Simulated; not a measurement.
# Calculated records

Some values are withheld and marked by numbers in brackets.

```
! title: Monolayer EuBrO: surface electronic structure
! method: DFT, LDA+U, plane-wave PAW, default files, scalar-relativistic
! program: unnamed code
! settings of one run: cutoff 420 eV, 8×8×1 k-mesh, Fermi-Dirac occupations, smearing width 0.02 eV, collinear spin, photon energies (21.2, 40.8, 1486.7, 5414.7, 8047.8) eV, gaussian fwhm 0.2 eV, lorentzian fwhm at zero 0.1 eV, sample temperature 77 K, light unpolarised, analyser angle 54.7 deg from the beam (unpolarised) or the polarisation (linear), emission gaussian fwhm 0.3 eV, emission angle 30 deg from the normal, DOS method Gaussian, spectral half width 0.08 eV, supercell matrix ([1, 0, 0], [0, 1, 0], [0, 0, 1]), primitive lattice ([3.924, 0.0, 0.0], [0.0, 3.924, 0.0], [0.0, 0.0, 20.4502]) Å, paw, starting moments 0 7 0 0 7 0 μB
! cost: 4 runs, 4.9 min in all on 4 threads of Arm Neoverse V1, shared host (the runs of this entry)
! notes: The program’s warnings: gradients without spin orbit, moment headroom below auto and open shell order search. Band theory can’t give the multiplets or the screened and unscreened peaks that open f shells show in photoemission, so the f part is a rough guide. Spin–orbit coupling is left out, which matters for the heavy atoms here. The affinity uses the Kohn–Sham gap, which is too small, so the true affinity is lower and the true ionisation potential usually higher.
! ionisation potential: [2]
! electron affinity (Kohn–Sham): [1]
CELL_PARAMETERS angstrom
3.92400 0.00000 0.00000
0.00000 3.92400 0.00000
0.00000 0.00000 20.45020
ATOMIC_POSITIONS crystal
Br 0.50000 0.00000 0.63029
Eu 0.00000 0.50000 0.55499
O 0.50000 0.50000 0.50000
O 0.00000 0.00000 0.50000
Eu 0.50000 0.00000 0.44501
Br 0.00000 0.50000 0.36971
```

Q: Give the missing entries.

[1] electron affinity (Kohn–Sham) (EuBrO): 6.34 eV. The valence top of monolayer EuBrO lies 7.34 eV below the vacuum and the lowest empty level 6.34 eV.
[2] ionisation potential (EuBrO): 7.34 eV. The valence top of monolayer EuBrO lies 7.34 eV below the vacuum and the lowest empty level 6.34 eV.

[Logs are printed without paths, hosts, clocks, repeated set-up lines and the standing remarks that a program may print on its own settings, such as how far it seeks lower states.]

[Hosts, paths, dates, database ids (printed as entryN), source tags and the programs' standing remarks are cut or masked in the printed files.]

[Maps of the electrostatic potential energy from the program leave out the sawtooth potential of an applied field or a dipole correction, so their vacuum need not be flat; work functions include it.]
